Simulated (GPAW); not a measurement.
An input for GPAW 26.7.0 (LiCl (Fm-3m)):

```python
import json
import numpy as np
from gpaw.mpi import world
from gpaw.response.g0w0 import G0W0

gw = G0W0('full.gpw',
    filename='gw',
    kpts=[0],
    bands=(2, 6),
    ecut=150,
    nbands=141,
    integrate_gamma='WS',
    ppa=True)
gw.calculate()
res = {mode: {k: v for k, v in r.items() if k != 'sigma_eskwn'}
       for mode, r in gw.all_results.items()}

if world.rank == 0:
    with open('result.json', 'w') as f:
        json.dump(res, f, default=lambda x: x.tolist())
```

```sh
mpirun -n 8 gpaw python run.py
```

The stored states that it reads are on a 4×4×4 mesh. Symmetry: Fm-3m, No. 225, cubic system. Conventional cell: a = 5.143 Å, b = 5.143 Å, c = 5.143 Å, α = 90.00°, β = 90.00°, γ = 90.00°. Nearest to Li lie 6 Cl at 2.57 Å. Nearest to Cl lie 6 Li at 2.57 Å. Farther neighbours and most contacts between anions are not listed.

Estimate wall time and host memory on 8 MPI ranks of Arm Neoverse V1, shared host.

It took 19 s; on shared hardware allow 9.4 s to 37 s. Peak host memory was 1.7 GiB.

The screening grows as filled bands × empty bands × pairs of k points, times the square of the screening basis for the matrix.

[Paths, hosts, dates, memory and timing lines, banners, echoed tables and standing remarks are left out of the program output.]

[Logs are printed without paths, hosts, clocks, repeated set-up lines and the standing remarks that a program may print on its own settings, such as how far it seeks lower states.]

[Runs of the session that timed out or met a known fault of the program may be left out.]

[Hosts, paths, dates, database ids (printed as entryN), source tags and the programs' standing remarks are cut or masked in the printed files.]
